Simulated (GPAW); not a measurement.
Consider Al4C3 (R-3m).

```xyz
7
Lattice="1.6645 0.9610 8.3267 -1.6645 0.9610 8.3267 0.0000 -1.9220 8.3267" Properties=species:S:1:pos:R:3 pbc="T T T"
Al    0.0000    0.0000   17.6609
Al    0.0000    0.0000    7.3191
Al    0.0000    0.0000   21.7826
Al    0.0000    0.0000    3.1974
C     0.0000    0.0000    0.0000
C     0.0000    0.0000   19.5593
C     0.0000    0.0000    5.4207
```

Absorber: atom 5, with 6 Al at 2.17 Å (distorted octahedral, site symmetry -3m). Method: GPAW, LDA, full core hole (charged cell), 28-atom cell with 6.7 Å between holes, 3×3×3 k points, dipole transitions, Gaussian full width 0.9 eV up to 4 eV, rising linearly to 3.5 eV at 25 eV.

The database entry behind the starting cell is an old determination (1934), so it need not match the best structure at ambient conditions.

**Question.** Where do the maxima of the C K edge fall?

Main maxima up to 24 eV above the zero (height): 2.7 eV (2.55), 5.7 eV (2.31) and 18.7 eV (1.11). A K edge sees empty p states on the absorber. The total-energy difference plus the lowest empty eigenvalue puts the zero at 286.47 eV. One term is added: -6.67 eV, since the hole is spin-paired here and a spin-polarised one costs that much less in the free atom (computed apart). The photon energy is then 279.80 eV. The functional and the charged cell's background leave an error in such absolute values: in the free atom LDA prices this hole 2.9 eV below PBE (computed apart), and PBE is itself good to a few eV.

The C K spectrum (energy from the lowest empty level; intensity scaled to a mean of 1 over the first 20 eV; polarised curves are means over the symmetry-equivalent atoms):

```csv
E (eV),isotropic,ε ⊥ c,ε ∥ c
-2.0,0.00,0.00,0.00
-1.5,0.00,0.00,0.00
-1.0,0.00,0.00,0.00
-0.5,0.00,0.00,0.00
0.0,0.01,0.00,0.01
0.5,0.09,0.09,0.07
1.0,0.46,0.55,0.27
1.5,0.81,0.98,0.48
2.0,1.14,1.15,1.11
2.5,2.36,2.37,2.34
3.0,2.30,2.39,2.10
3.5,1.64,1.54,1.85
4.0,1.64,1.26,2.40
4.5,1.65,1.24,2.49
5.0,1.81,1.64,2.16
5.5,2.27,2.58,1.64
6.0,2.09,2.55,1.15
6.5,1.44,1.80,0.74
7.0,1.25,1.60,0.54
7.5,1.19,1.50,0.58
8.0,1.01,1.16,0.70
8.5,0.84,0.89,0.74
9.0,0.76,0.82,0.65
9.5,0.72,0.81,0.54
10.0,0.66,0.71,0.56
10.5,0.60,0.56,0.67
11.0,0.53,0.44,0.72
11.5,0.44,0.35,0.64
12.0,0.35,0.28,0.49
12.5,0.29,0.24,0.39
13.0,0.27,0.22,0.38
13.5,0.31,0.23,0.45
14.0,0.39,0.29,0.58
14.5,0.50,0.40,0.71
15.0,0.64,0.55,0.83
15.5,0.77,0.70,0.92
16.0,0.87,0.83,0.96
16.5,0.94,0.93,0.96
17.0,0.99,1.02,0.94
17.5,1.04,1.10,0.92
18.0,1.08,1.16,0.93
18.5,1.11,1.19,0.95
19.0,1.10,1.17,0.97
19.5,1.05,1.09,0.96
20.0,0.95,0.97,0.90
20.5,0.83,0.84,0.80
21.0,0.71,0.73,0.67
21.5,0.61,0.65,0.55
22.0,0.54,0.58,0.45
22.5,0.48,0.52,0.39
23.0,0.44,0.47,0.37
23.5,0.41,0.43,0.37
24.0,0.40,0.41,0.38
24.5,0.39,0.40,0.39
25.0,0.40,0.39,0.40
25.5,0.40,0.39,0.41
26.0,0.40,0.39,0.41
26.5,0.39,0.38,0.40
27.0,0.38,0.37,0.40
27.5,0.37,0.36,0.39
28.0,0.37,0.36,0.39
28.5,0.36,0.35,0.38
```

The crystal has 2 inequivalent C sites and not all are shown here, while a measurement adds them all. The mesh is coarse (0.37 Å⁻¹ between points), so small maxima may be mesh ripples. The structure is a published determination, not relaxed.

Run times and hardware (GPAW, LDA, Al4C3, cutoff 430 eV), all on 4 MPI ranks of Intel Xeon Platinum 8559C (Emerald Rapids), shared host:

| run | atoms | k-mesh | spectrum's k-mesh | empty bands | core hole | wall time |
| --- | --- | --- | --- | --- | --- | --- |
| SCF | 7 | 9×9×9 | – | – | – | 2.7 min |
| core-level spectrum | 28 | 3×3×3 | 3×3×3 | 192 | FCH | 5.1 min |

[Banner, clock and machine lines of the logs are left out without a mark of their own.]

[Logs are printed without paths, hosts, clocks, repeated set-up lines and the standing remarks that a program may print on its own settings, such as how far it seeks lower states.]

[Hosts, paths, dates, database ids (printed as entryN), source tags and the programs' standing remarks are cut or masked in the printed files.]

[Lists of maxima count a maximum above −3 eV only where it reaches 4 % of the highest in the window and stands out from its surroundings by 2 % of it (1.5 % where it reaches 55 %); shoulders and weaker maxima are passed over, and of the rest the first, up to two pre-edge ones and the few strongest are named.]
